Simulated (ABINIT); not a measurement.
# Excitons of TiO2 (Rutile): kernels and approximations, part 2 of 2

Aim: follow the lowest exciton of TiO2 (Rutile) as the mesh is refined.

ABINIT 10.8.3; LDA and many-body steps on it, plane waves. Known limits of the many-body steps: not at the basis limit; coarse k mesh; bindings not settled in the k mesh.

So far. Step 11 (Empty states on the mesh, 6×6×10 mesh, 36 bands): On this mesh the gap is 1.836 eV. Step 12 (k mesh (6×6×10)): The lowest state lies at 3.265 eV, 0.174 eV under the direct gap.

### Step 13. Empty states on the mesh, 8×8×12 mesh, 36 bands

This step: DFT, LDA, plane waves, norm-conserving pseudopotentials.

Contents of run.abi:

```
acell 3*1.0 Angstrom
rprim 
  4.592200000000 0.000000000000 0.000000000000
  0.000000000000 4.592200000000 0.000000000000
  0.000000000000 0.000000000000 2.957400000000
ntypat 2
znucl 22 8
natom 6
typat 1 1 2 2 2 2
xred 
  0.000000000000 0.000000000000 0.000000000000
  0.500000000000 0.500000000000 0.500000000000
  0.304960000000 0.304960000000 0.000000000000
  0.195040000000 0.804960000000 0.500000000000
  0.695040000000 0.695040000000 0.000000000000
  0.804960000000 0.195040000000 0.500000000000
pp_dirpath "pseudos"
pseudos "Ti.upf, O.upf"
ecut 38
ngkpt 8 8 12
nshiftk 1
shiftk 0 0 0
kptopt 1
chksymbreak 0
iscf -2
irdden 1
istwfk *1
nband 36
nbdbuf 4
tolwfr 1e-09
nstep 60
prtvol 0
indata_prefix "in"
outdata_prefix "out"
tmpdata_prefix "tmp"
```

The run is started by

```
$ OMP_NUM_THREADS=1 mpirun -n 4 abinit run.abi > log
```

Wall time 1.7 min (4 MPI ranks of Arm Neoverse V1, shared host); peak memory 0.53 GiB; 6.7 min of CPU time.

This step gave:

| Item | Value |
| --- | --- |
| gap | 1.836 eV |
| k of the valence top | 0, 0, 0 |
| k of the conduction bottom | 0, 0, 0 |
| least direct gap | 1.836 eV |
| k points computed | 105 |
| lowest point of the top converged band, above the valence top | 5.053 eV |

On this mesh the gap is 1.836 eV.

### Step 14. k mesh (8×8×12)

This step: Bethe-Salpeter equation on LDA with a scissors shift, plane waves, norm-conserving pseudopotentials.

run.abi: that of step 13 with these lines changed.

```diff
@@ -24,10 +24,21 @@
 chksymbreak 0
-iscf -2
+istwfk *1
+occopt 1
+irdwfk 1
+optdriver 99
+bs_calctype 1
+mbpt_sciss 1.603 eV
+bs_loband 23
+nband 25
+bs_exchange_term 1
+bs_coulomb_term 21
+bs_coupling 0
+bs_algorithm 1
+bs_freq_mesh 0 6 0.05 eV
+zcut 0.1 eV
+ecuteps 3
+ecutwfn 19
+inclvkb 2
+mdf_epsinf 8.93
 irdden 1
-istwfk *1
-nband 36
-nbdbuf 4
-tolwfr 1e-09
-nstep 60
-prtvol 0
 indata_prefix "in"
```

Run time: 98 s. Hardware: 4 MPI ranks; peak memory 1.9 GiB.

Numbers from this step:

```yaml
direct_gap_of_the_transition_levels: 3.439 eV
transitions_in_the_window: 1536
first_strong_exciton_over_a_fiftieth_of_the_strongest_listed: 3.449 eV
lowest_state: 3.296 eV
binding_of_the_lowest_state_below_the_direct_gap: 0.1431 eV
coulomb_term_of_one_mesh_cell: 0.1262 eV
```

The binding is 1.1 times the screened Coulomb term of one mesh cell (0.13 eV), so it is not shown settled.

The lowest state lies at 3.296 eV, 0.143 eV under the direct gap.

Mean over the three Cartesian directions of q; broadening 0.1 eV; transition window only. Limits: finite bands, cutoff and mesh; exciton not shown settled in the k mesh. Table of ε₂ by photon energy; read off at these points:

| photon energy (eV) | BSE | no electron-hole interaction | Kohn-Sham, no shift |
| --- | --- | --- | --- |
| 0.000 | 0 | 0 | 0 |
| 0.250 | 0.0023 | 0.0019 | 0.00703 |
| 0.500 | 0.0048 | 0.0039 | 0.0147 |
| 0.750 | 0.0074 | 0.00603 | 0.0237 |
| 1.000 | 0.0104 | 0.0084 | 0.0354 |
| 1.250 | 0.0138 | 0.0111 | 0.0516 |
| 1.500 | 0.0181 | 0.0143 | 0.0767 |
| 1.750 | 0.0234 | 0.0183 | 0.121 |
| 2.000 | 0.0304 | 0.0232 | 0.226 |
| 2.250 | 0.0400 | 0.0298 | 0.510 |
| 2.500 | 0.0539 | 0.0387 | 1.48 |
| 2.750 | 0.0754 | 0.0516 | 4.34 |
| 2.900 | 0.0948 | 0.0623 | 7.28 |
| 3.000 | 0.112 | 0.0713 | 6.09 |
| 3.250 | 0.188 | 0.105 | 4.29 |
| 3.500 | 0.398 | 0.175 | 2.92 |
| 3.750 | 1.18 | 0.342 | 1.58 |
| 4.000 | 3.97 | 0.901 | 0.627 |
| 4.250 | 6.78 | 2.89 | 0.239 |
| 4.500 | 3.81 | 7.28 | 0.126 |
| 4.750 | 3.94 | 4.42 | 0.0794 |
| 5.000 | 1.64 | 3.95 | 0.0562 |
| 5.250 | 0.992 | 1.92 | 0.0421 |
| 5.500 | 0.388 | 0.921 | 0.0328 |
| 5.750 | 0.166 | 0.347 | 0.0262 |

The window of bands is narrower than in the first exciton run, so this row is not like for like with it.

### Step 15. Empty states on the mesh, 8×8×14 mesh, 36 bands

This step: DFT, LDA, plane waves, norm-conserving pseudopotentials.

run.abi: that of step 14 with these lines changed.

```diff
@@ -19,3 +19,3 @@
 ecut 38
-ngkpt 8 8 12
+ngkpt 8 8 14
 nshiftk 1
@@ -24,21 +24,10 @@
 chksymbreak 0
+iscf -2
+irdden 1
 istwfk *1
-occopt 1
-irdwfk 1
-optdriver 99
-bs_calctype 1
-mbpt_sciss 1.603 eV
-bs_loband 23
-nband 25
-bs_exchange_term 1
-bs_coulomb_term 21
-bs_coupling 0
-bs_algorithm 1
-bs_freq_mesh 0 6 0.05 eV
-zcut 0.1 eV
-ecuteps 3
-ecutwfn 19
-inclvkb 2
-mdf_epsinf 8.93
-irdden 1
+nband 36
+nbdbuf 4
+tolwfr 1e-09
+nstep 60
+prtvol 0
 indata_prefix "in"
```

Run time: 1.8 min. Hardware: 4 MPI ranks; peak memory 0.57 GiB; 7.2 min of CPU time.

This step gave:

| Property | Result |
| --- | --- |
| gap | 1.836 eV |
| k of the valence top | 0, 0, 0 |
| k of the conduction bottom | 0, 0, 0 |
| least direct gap | 1.836 eV |
| k points computed | 120 |
| lowest point of the top converged band, above the valence top | 5.055 eV |

On this mesh the gap is 1.836 eV.

### Step 16. k mesh (8×8×14)

This step: Bethe-Salpeter equation on LDA with a scissors shift, plane waves, norm-conserving pseudopotentials.

run.abi: that of step 15 with these lines changed.

```diff
@@ -24,10 +24,21 @@
 chksymbreak 0
-iscf -2
+istwfk *1
+occopt 1
+irdwfk 1
+optdriver 99
+bs_calctype 1
+mbpt_sciss 1.603 eV
+bs_loband 23
+nband 25
+bs_exchange_term 1
+bs_coulomb_term 21
+bs_coupling 0
+bs_algorithm 1
+bs_freq_mesh 0 6 0.05 eV
+zcut 0.1 eV
+ecuteps 3
+ecutwfn 19
+inclvkb 2
+mdf_epsinf 8.93
 irdden 1
-istwfk *1
-nband 36
-nbdbuf 4
-tolwfr 1e-09
-nstep 60
-prtvol 0
 indata_prefix "in"
```

The job ended after 2.2 min (4 MPI ranks; peak memory 2.1 GiB; 8.8 min of CPU time).

Numbers from this step:

| Item | Value |
| --- | --- |
| direct gap of the transition levels | 3.439 eV |
| transitions in the window | 1792 |
| first strong exciton (over a fiftieth of the strongest listed) | 3.455 eV |
| lowest state | 3.302 eV |
| binding of the lowest state below the direct gap | 0.1366 eV |
| Coulomb term of one mesh cell | 0.1198 eV |

The binding is 1.1 times the screened Coulomb term of one mesh cell (0.12 eV), so it is not shown settled.

The lowest state lies at 3.302 eV, 0.137 eV under the direct gap.

The window of bands is narrower than in the first exciton run, so this row is not like for like with it.

### Step 17. Triplet (no exchange term)

run.abi: that of step 16 with these lines changed.

```diff
@@ -19,3 +19,3 @@
 ecut 38
-ngkpt 8 8 14
+ngkpt 4 4 4
 nshiftk 1
@@ -30,6 +30,6 @@
 mbpt_sciss 1.603 eV
-bs_loband 23
-nband 25
-bs_exchange_term 1
-bs_coulomb_term 21
+bs_loband 19
+nband 30
+bs_exchange_term 0
+bs_coulomb_term 11
 bs_coupling 0
@@ -41,4 +41,3 @@
 inclvkb 2
-mdf_epsinf 8.93
-irdden 1
+irdscr 1
 indata_prefix "in"
```

The job ended after 2.8 min (4 MPI ranks; peak memory 0.6 GiB).

The lowest triplet lies at 3.141 eV; without spin-orbit coupling triplets are dark, so no spectrum is read.

### Step 18. Negative scissors

run.abi: that of step 17 with these lines changed.

```diff
@@ -29,6 +29,6 @@
 bs_calctype 1
-mbpt_sciss 1.603 eV
-bs_loband 19
-nband 30
-bs_exchange_term 0
+mbpt_sciss -3.0 eV
+bs_loband 22
+nband 27
+bs_exchange_term 1
 bs_coulomb_term 11
@@ -36,4 +36,4 @@
 bs_algorithm 1
-bs_freq_mesh 0 6 0.05 eV
-zcut 0.1 eV
+bs_freq_mesh 0 2 0.05 eV
+zcut 0.15 eV
 ecuteps 3
```

Run time: 13 s. Hardware: 4 MPI ranks; peak memory 0.51 GiB.

The run stopped with an error after 13 s.

The fault put into this input: negative scissors.

### Step 19. The runs together

Times are wall times on 4 MPI ranks of Arm Neoverse V1, shared host, good to a factor of about two.

| run | mesh | transitions | broadening (eV) | direct gap (eV) | lowest state (eV) | binding (eV) | mesh cell's term (eV) | tallest peak (eV) | height | time |
| --- | --- | --- | --- | --- | --- | --- | --- | --- | --- | --- |
| excitons | 4×4×4 | 2304 | 0.1 | 3.439 | 3.142 | 0.297 | 0.289 | 4.20 | 17.8 | 2.9 min |
| model screening | 4×4×4 | 128 | 0.1 | 3.439 | 3.171 | 0.268 | 0.289 | 4.25 | 5.73 | 5.5 s |
| k mesh (4×4×6) | 4×4×6 | 192 | 0.1 | 3.439 | 3.186 | 0.253 | 0.252 | 4.10 | 6.31 | 7.1 s |
| k mesh (6×6×8) | 6×6×8 | 576 | 0.1 | 3.439 | 3.253 | 0.186 | 0.175 | 4.20 | 6.62 | 20 s |
| k mesh (6×6×10) | 6×6×10 | 720 | 0.1 | 3.439 | 3.265 | 0.174 | 0.162 | 4.20 | 6.87 | 32 s |
| k mesh (8×8×12) | 8×8×12 | 1536 | 0.1 | 3.439 | 3.296 | 0.143 | 0.126 | 4.25 | 6.78 | 98 s |
| k mesh (8×8×14) | 8×8×14 | 1792 | 0.1 | 3.439 | 3.302 | 0.137 | 0.120 | 4.20 | 6.68 | 2.2 min |
| triplet (no exchange term) | 4×4×4 | 2304 | 0.1 | 3.439 | 3.141 | 0.298 | 0.289 | - | - | 2.8 min |

### Step 20. Results

```
excitons                   : lowest state 3.142 eV (not settled in the k mesh)
model screening            : lowest state 3.171 eV (not settled in the k mesh)
k mesh (4×4×6)             : lowest state 3.186 eV (not settled in the k mesh)
k mesh (6×6×8)             : lowest state 3.253 eV (not settled in the k mesh)
k mesh (6×6×10)            : lowest state 3.265 eV (not settled in the k mesh)
k mesh (8×8×12)            : lowest state 3.296 eV (not settled in the k mesh)
k mesh (8×8×14)            : lowest state 3.302 eV (not settled in the k mesh)
triplet (no exchange term) : lowest state 3.141 eV (not settled in the k mesh)
```

What this shows: On the 4×4×4 mesh the lowest exciton lies at 3.142 eV, 0.297 eV below the direct gap; one cell of the mesh carries a screened Coulomb term of 0.29 eV by a cubic estimate, rough for this lattice, so this binding is not shown settled. That state is dark or weak; the first strong one lies at 3.588 eV. Bindings below are those of the lowest state. Between the two densest meshes the binding falls by 1.02 of the fall in the mesh cell's term (the screened Coulomb energy of a charge repeated on the supercell that the mesh stands for). The binding is still 1.1 times that term, so the mesh does not resolve the exciton and no limit can be drawn. Model screening, against «excitons (4×4×4)»: the lowest state moves by +0.029 eV (keys changed: bs_loband, nband, bs_coulomb_term, irdscr, mdf_epsinf and irdden). k mesh (4×4×6), against «model screening (4×4×4)»: the lowest state moves by +0.015 eV (keys changed: ngkpt). k mesh (6×6×8), against «k mesh (4×4×6)»: the lowest state moves by +0.067 eV (keys changed: ngkpt). k mesh (6×6×10), against «k mesh (6×6×8)»: the lowest state moves by +0.012 eV (keys changed: ngkpt). k mesh (8×8×12), against «k mesh (6×6×10)»: the lowest state moves by +0.031 eV (keys changed: ngkpt). k mesh (8×8×14), against «k mesh (8×8×12)»: the lowest state moves by +0.006 eV (keys changed: ngkpt). Triplet (no exchange term), against «excitons (4×4×4)»: the lowest state stays within 0.01 eV (keys changed: bs_exchange_term). Triplets are dark. Lines within a few meV of each other can be one level split by numerical noise, or distinct levels. Screening is static and electronic alone, and only transitions inside the band window count. The 4×4×4 mesh is coarse for this cell, which bears on the long-range parts of exchange and screening.

[Paths, hosts, dates, memory and timing lines, banners, echoed tables and standing remarks are left out of the program output.]

[Logs are printed without paths, hosts, clocks, repeated set-up lines and the standing remarks that a program may print on its own settings, such as how far it seeks lower states.]

[Runs of the session that timed out or met a known fault of the program may be left out.]

[Hosts, paths, dates, database ids (printed as entryN), source tags and the programs' standing remarks are cut or masked in the printed files.]

[G0W0 gaps are taken among the corrected bands and points alone; a level outside them can change the order at an edge.]

[Where the unnamed code stands beside ABINIT at settings called matched, ABINIT's density can come from a denser mesh and the files from another edition; pairs whose starting gaps differed by over 0.03 eV were left out, so agreement reads better than it is.]
